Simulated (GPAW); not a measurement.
# Optical spectrum of CsSnBr3, level by level

Aim: to see which settings the spectrum of CsSnBr3 depends on, and what each costs.

Method: DFT, PBE, plane-wave PAW (GPAW data sets), scalar-relativistic, RPA, optical limit, in GPAW 26.7.0.

### Step 1. The starting structure

It takes space group Pm-3m (No. 221, cubic). The conventional cell has a = 5.839 Å, b = 5.839 Å, c = 5.839 Å, α = 90.00°, β = 90.00°, γ = 90.00°. Nearest to Cs lie 12 Br at 4.13 Å. Nearest to Sn lie 6 Br at 2.92 Å. Nearest to Br lie 2 Sn at 2.92 Å and 4 Cs at 4.13 Å. Farther neighbours and most contacts between anions are not listed.

Coordinates:

```xyz
5
Lattice="5.8390 0.0000 0.0000 0.0000 5.8390 0.0000 0.0000 0.0000 5.8390" Properties=species:S:1:pos:R:3 pbc="T T T"
Cs    0.0000    0.0000    0.0000
Sn    2.9195    2.9195    2.9195
Br    0.0000    2.9195    2.9195
Br    2.9195    2.9195    0.0000
Br    2.9195    0.0000    2.9195
```

### Step 2. Bands for the response

The response needs many more empty bands than the density does.

This step: DFT, PBE, plane-wave PAW (GPAW data sets), scalar-relativistic, bands at fixed density (GPAW 26.7.0).

nscf.py reads:

```python
from ase.dft.bandgap import bandgap
from gpaw import GPAW, FermiDirac

calc = GPAW('gs.gpw').fixed_density(kpts={'size': (6, 6, 6), 'gamma': True}, nbands=52, convergence={'bands': 46},
                                    occupations=FermiDirac(0.001), txt='nscf.txt')
print('gap (eV)', bandgap(calc, output=None)[0])
print('direct gap (eV)', bandgap(calc, direct=True, output=None)[0])
calc.write('full.gpw', mode='all')
```

The run is started by

```bash
$ OMP_NUM_THREADS=1 python nscf.py
```

Numbers of over 12 decimals in the logs are rounded to 6 here.

The program printed:

```text
Diagonalizing LCAO Hamiltonian
Converting LCAO to pw mode
convergence criteria:
- Maximum integral of absolute [eigenst]ate change: 4e-08 eV^2 / valence electron
maximum number of iterations: 150

SCF iterations
|iter     |      energy | eigst |  dens |
|iter:   1||             | +2.97 |       |
|iter:   2||             | +1.71 |       |
|iter:   3||             | +0.89 |       |
[...]
|iter:  15||             | -6.57 |       |
|iter:  16||             | -7.00 |       |
|iter:  17||             | -7.45c|       |
SCF steps: 17
  __  _  _
 | _ |_)|_||  |
 |__||  | ||/\| - 26.7.0

Versions:
  Python: 3.12.14
  ASE:    3.29.0
  Numpy:  2.5.5
  Scipy:  1.18.1
  Libxc:  7.0.0

Input parameters:
  mode=PW(ecut=400.0),
  convergence={'bands': 46},
  gpts=array([27, 27, 27]),
  kpts=MonkhorstPack(size=(6, 6, 6), gamma=True),
  maxiter=150,
  nbands=52,
  occupations=Occupations(name='fermi-dirac', width=0.001, fixmagmom=False),
  parallel={},
  xc=XC(name='PBE')

--- standard output ---
gap (eV) 0.484754
direct gap (eV) 0.484754
```

Wall time 76 s (1 thread of Arm Neoverse V2, shared host); peak memory 0.26 GiB.

This step gave:

```
gap on the k-mesh      : 0.4848 eV
direct gap on the mesh : 0.4848 eV
```

### Step 3. Dielectric function, RPA

Transitions between filled and empty bands, summed over the zone, give the optical response, so mesh, band count and broadening shape it.

The induced potential is part of this response.

This step: DFT, PBE, plane-wave PAW (GPAW data sets), scalar-relativistic, RPA, optical limit (GPAW 26.7.0).

df.py reads:

```python
from gpaw.response.df import DielectricFunction

df = DielectricFunction('full.gpw', frequencies={'type': 'nonlinear', 'domega0': 0.03, 'omega2': 8},
                        ecut=50,
                        eta=0.1,
                        nbands=46,
                        txt='df.txt')
for direction in ['x']:
    df.get_dielectric_function(xc='RPA', direction=direction, filename=f'df_{direction}.csv')
```

The run is started by

```bash
$ OMP_NUM_THREADS=1 python df.py
```

The program printed:

```text
Using integrator: PointIntegrator
NonLinearFrequencyDescriptor(from 0.000 to 34.796 eV, 415 points)
Nonperiodic BCs:  [False False False]
Using integrator: PointIntegrator
NonLinearFrequencyDescriptor(from 0.000 to 34.796 eV, 415 points)
Nonperiodic BCs:  [False False False]

Calculating chi0 body with:
    Ground state adapter containing:
    Number of spins: 1
    Number of kpoints: 216
    Number of irreducible kpoints: 20
    Number of completely occupied states: 22
    Number of partially occupied states: 22

    Linear response parametrization:
    q_c: [0.0, 0.0, 0.0]
[...]
Calculating chi0 optical extensions with:
    Ground state adapter containing:
    Number of spins: 1
    Number of kpoints: 216
    Number of irreducible kpoints: 20
    Number of completely occupied states: 22
    Number of partially occupied states: 22

    Linear response parametrization:
    Number of frequency points: 415
    Planewave cutoff: 50.0
    Number of bands: 46
    Number of planewaves: 171
    Broadening (eta): 0.1
Integrating chi0 head and wings.

Symmetries of q_c:
    Direct symmetries (Uq -> q): 48
    Indirect symmetries (TUq -> q): 0
In total 48 allowed symmetries.

20 groups of equivalent kpoints. 90.740741% reduction.

Integral kind: spectral function wings
```

The job ended after 15 s (1 thread; peak memory 0.85 GiB).

Numbers from this step:

```
electronic dielectric constant ε∞, mean over x, y and z (by symmetry where fewer were run) : 11.86
```

The Im ε, E ∥ x has structure finer than the step of the table below, so its rows give means over 0.2 eV, whole bins alone (the curve runs from 0 to 8.52 eV). Peaks (eV: height): 0.49: 11.7, 1.25: 8.58, 1.84: 9.48, 2.43: 8.57, 3.26: 5.14, 4.70: 3.41.

Sum at mesh points, not converged in k; values under the direct gap are tails of Lorentzian lines. The Im ε, E ∥ x by photon energy; means over each step:

```tsv
photon energy (eV)	Im ε, E ∥ x
0.2	1.27
0.4	7.16
0.6	6.22
0.8	1.74
1.0	2.15
1.2	6.76
1.4	3.58
1.6	2.88
1.8	7.94
2.0	6.03
2.2	3.23
2.4	7.05
2.6	5.89
2.8	2.63
3.0	3.89
3.2	4.74
3.4	3.47
3.6	2.13
3.8	2.67
4.0	2.85
4.2	3.12
4.4	3.18
4.6	3.36
4.8	3.00
5.0	2.12
5.2	1.62
5.4	1.61
5.6	1.72
5.8	1.82
6.0	1.86
6.2	2.26
6.4	1.94
6.6	1.63
6.8	1.51
7.0	1.90
7.2	2.64
7.4	2.53
7.6	2.13
7.8	2.03
8.0	1.92
8.2	1.99
8.4	1.76
```

### Step 4. Broadening, 0.3 eV

The broadening is typed; it stands in for lifetimes and for the finite mesh, and it sets peak heights.

df.py, as its differences from that of step 3:

```diff
@@ -4,3 +4,3 @@
                         ecut=50,
-                        eta=0.1,
+                        eta=0.3,
                         nbands=46,
```

The run is started by

```bash
$ OMP_NUM_THREADS=1 python df.py
```

The program printed:

```text
Using integrator: PointIntegrator
NonLinearFrequencyDescriptor(from 0.000 to 34.796 eV, 415 points)
Nonperiodic BCs:  [False False False]
Using integrator: PointIntegrator
NonLinearFrequencyDescriptor(from 0.000 to 34.796 eV, 415 points)
Nonperiodic BCs:  [False False False]

Calculating chi0 body with:
    Ground state adapter containing:
    Number of spins: 1
    Number of kpoints: 216
    Number of irreducible kpoints: 20
    Number of completely occupied states: 22
    Number of partially occupied states: 22

    Linear response parametrization:
    q_c: [0.0, 0.0, 0.0]
[...]
Calculating chi0 optical extensions with:
    Ground state adapter containing:
    Number of spins: 1
    Number of kpoints: 216
    Number of irreducible kpoints: 20
    Number of completely occupied states: 22
    Number of partially occupied states: 22

    Linear response parametrization:
    Number of frequency points: 415
    Planewave cutoff: 50.0
    Number of bands: 46
    Number of planewaves: 171
    Broadening (eta): 0.3
Integrating chi0 head and wings.

Symmetries of q_c:
    Direct symmetries (Uq -> q): 48
    Indirect symmetries (TUq -> q): 0
In total 48 allowed symmetries.

20 groups of equivalent kpoints. 90.740741% reduction.

Integral kind: spectral function wings
```

It took 15 s on 1 thread; peak memory 0.85 GiB.

Numbers from this step:

* electronic dielectric constant ε∞, mean over x, y and z (by symmetry where fewer were run): 10.58

The Im ε has structure finer than the step of the table below, so its rows give means over 0.2 eV, whole bins alone (the curve runs from 0 to 8.52 eV). Peaks (eV: height): base run 0.49: 11.7, 1.25: 8.58, 1.84: 9.48, 2.43: 8.57, 3.26: 5.14, 4.70: 3.41; broadening, 0.3 eV 0.52: 4.17, 1.88: 5.34.

The runs together. Table of Im ε by photon energy; means over each step:

```tsv
photon energy (eV)	base run	broadening, 0.3 eV
0.2	1.27	1.66
0.4	7.16	3.57
0.6	6.22	3.86
0.8	1.74	3.02
1.0	2.15	3.21
1.2	6.76	4.06
1.4	3.58	3.99
1.6	2.88	4.15
1.8	7.94	5.11
2.0	6.03	5.02
2.2	3.23	4.59
2.4	7.05	4.96
2.6	5.89	4.66
2.8	2.63	3.84
3.0	3.89	3.72
3.2	4.74	3.75
3.4	3.47	3.32
3.6	2.13	2.85
3.8	2.67	2.77
4.0	2.85	2.83
4.2	3.12	2.91
4.4	3.18	2.95
4.6	3.36	2.89
4.8	3.00	2.64
5.0	2.12	2.26
5.2	1.62	1.96
5.4	1.61	1.84
5.6	1.72	1.83
5.8	1.82	1.86
6.0	1.86	1.92
6.2	2.26	1.98
6.4	1.94	1.91
6.6	1.63	1.80
6.8	1.51	1.80
7.0	1.90	1.97
7.2	2.64	2.18
7.4	2.53	2.21
7.6	2.13	2.09
7.8	2.03	1.98
8.0	1.92	1.91
8.2	1.99	1.85
8.4	1.76	1.74
```

ε∞ goes from 11.9 to 10.6, at about the same cost with the bands' step included (this step alone took 15 s, against 15 s).

### Step 5. Local-field cutoff, 15 eV

Local fields come from the short-wavelength part of the response; the cutoff sets how many plane waves describe it.

df.py, as its differences from that of step 4:

```diff
@@ -3,4 +3,4 @@
 df = DielectricFunction('full.gpw', frequencies={'type': 'nonlinear', 'domega0': 0.03, 'omega2': 8},
-                        ecut=50,
-                        eta=0.3,
+                        ecut=15,
+                        eta=0.1,
                         nbands=46,
```

The run is started by

```bash
$ OMP_NUM_THREADS=1 python df.py
```

The program printed:

```text
Using integrator: PointIntegrator
NonLinearFrequencyDescriptor(from 0.000 to 34.796 eV, 415 points)
Nonperiodic BCs:  [False False False]
Using integrator: PointIntegrator
NonLinearFrequencyDescriptor(from 0.000 to 34.796 eV, 415 points)
Nonperiodic BCs:  [False False False]

Calculating chi0 body with:
    Ground state adapter containing:
    Number of spins: 1
    Number of kpoints: 216
    Number of irreducible kpoints: 20
    Number of completely occupied states: 22
    Number of partially occupied states: 22

    Linear response parametrization:
    q_c: [0.0, 0.0, 0.0]
[...]
Calculating chi0 optical extensions with:
    Ground state adapter containing:
    Number of spins: 1
    Number of kpoints: 216
    Number of irreducible kpoints: 20
    Number of completely occupied states: 22
    Number of partially occupied states: 22

    Linear response parametrization:
    Number of frequency points: 415
    Planewave cutoff: 15.0
    Number of bands: 46
    Number of planewaves: 27
    Broadening (eta): 0.1
Integrating chi0 head and wings.

Symmetries of q_c:
    Direct symmetries (Uq -> q): 48
    Indirect symmetries (TUq -> q): 0
In total 48 allowed symmetries.

20 groups of equivalent kpoints. 90.740741% reduction.

Integral kind: spectral function wings
```

It took 10 s on 1 thread; peak memory 0.3 GiB.

Read-outs, printed or worked out from the files:

```
electronic dielectric constant ε∞, mean over x, y and z (by symmetry where fewer were run) : 12.59
```

The local-field cutoff is low, so local fields may not be converged.

The Im ε has structure finer than the step of the table below, so its rows give means over 0.25 eV, whole bins alone (the curve runs from 0 to 8.52 eV). Peaks (eV: height): base run 0.492: 11.7, 1.245: 8.58, 1.840: 9.48, 2.432: 8.57, 3.261: 5.14, 4.700: 3.41; local-field cutoff, 15 eV 0.492: 12.2, 1.245: 9.34, 1.840: 10.6, 2.432: 9.47, 3.220: 5.57, 4.516: 3.49, 7.210: 3.11.

The runs together. Table of Im ε by photon energy; means over each step:

```tsv
photon energy (eV)	base run	local-field cutoff, 15 eV
0.25	2.14	2.26
0.50	8.53	8.93
0.75	2.25	2.36
1.00	2.28	2.54
1.25	6.50	7.11
1.50	2.56	2.84
1.75	6.57	7.56
2.00	6.05	6.41
2.25	3.93	4.48
2.50	7.23	7.79
2.75	3.29	3.39
3.00	3.79	4.22
3.25	4.58	4.89
3.50	2.65	2.68
3.75	2.44	2.62
4.00	2.85	2.98
4.25	3.18	3.26
4.50	3.27	3.34
4.75	3.15	3.07
5.00	2.13	2.05
5.25	1.60	1.58
5.50	1.65	1.65
5.75	1.82	1.83
6.00	1.88	1.90
6.25	2.21	2.22
6.50	1.78	1.77
6.75	1.52	1.56
7.00	1.93	2.15
7.25	2.63	2.97
7.50	2.35	2.56
7.75	2.03	2.25
8.00	1.94	2.21
8.25	1.94	2.21
```

ε∞ goes from 11.9 to 12.6, at about the same cost with the bands' step included (this step alone took 10 s, against 15 s).

### Step 6. Another setting tried

In this try the input is made faulty on purpose, to show what that does.

This step: DFT, PBE, plane-wave PAW (GPAW data sets), scalar-relativistic, linear-response TDDFT with the alda2 kernel, optical limit (GPAW 26.7.0).

df.py reads:

```python
from gpaw.response.df import DielectricFunction

df = DielectricFunction('full.gpw', frequencies={'type': 'nonlinear', 'domega0': 0.03, 'omega2': 8},
                        ecut=50,
                        eta=0.1,
                        nbands=46,
                        txt='df.txt')
for direction in ['x']:
    df.get_dielectric_function(xc='ALDA2', direction=direction, filename=f'df_{direction}.csv')
```

The run is started by

```bash
$ OMP_NUM_THREADS=1 python df.py
```

The program printed:

```text
Using integrator: PointIntegrator
NonLinearFrequencyDescriptor(from 0.000 to 34.796 eV, 415 points)
Nonperiodic BCs:  [False False False]
Using integrator: PointIntegrator
NonLinearFrequencyDescriptor(from 0.000 to 34.796 eV, 415 points)
Nonperiodic BCs:  [False False False]

Calculating chi0 body with:
    Ground state adapter containing:
    Number of spins: 1
    Number of kpoints: 216
    Number of irreducible kpoints: 20
    Number of completely occupied states: 22
    Number of partially occupied states: 22

    Linear response parametrization:
    q_c: [0.0, 0.0, 0.0]
    Number of frequency points: 415
    Planewave cutoff: 50.0
    Number of bands: 46
    Number of planewaves: 171
    Broadening (eta): 0.1

Integrating chi0 body.

Symmetries of q_c:
    Direct symmetries (Uq -> q): 48
    Indirect symmetries (TUq -> q): 0
In total 48 allowed symmetries.

20 groups of equivalent kpoints. 90.740741% reduction.

Integral kind: spectral function

Calculating chi0 optical extensions with:
    Ground state adapter containing:
    Number of spins: 1
    Number of kpoints: 216
    Number of irreducible kpoints: 20
    Number of completely occupied states: 22
    Number of partially occupied states: 22

    Linear response parametrization:
    Number of frequency points: 415
    Planewave cutoff: 50.0
    Number of bands: 46
    Number of planewaves: 171
    Broadening (eta): 0.1
Integrating chi0 head and wings.

Symmetries of q_c:
    Direct symmetries (Uq -> q): 48
    Indirect symmetries (TUq -> q): 0
In total 48 allowed symmetries.

20 groups of equivalent kpoints. 90.740741% reduction.

Integral kind: spectral function wings

--- standard output ---
[traceback left out]
AssertionError
```

Wall time 14 s (1 thread); peak memory 0.81 GiB.

The run ended with an error.

The fault put into the input: a kernel that the program lacks.

The cure is a kernel that the program knows, such as RPA or ALDA.

(Part 1 of 2 ends here.)

[Machine, clock and banner lines and Python warnings are left out of the logs.]

[Logs are printed without paths, hosts, clocks, repeated set-up lines and the standing remarks that a program may print on its own settings, such as how far it seeks lower states.]

[Hosts, paths, dates, database ids (printed as entryN), source tags and the programs' standing remarks are cut or masked in the printed files.]
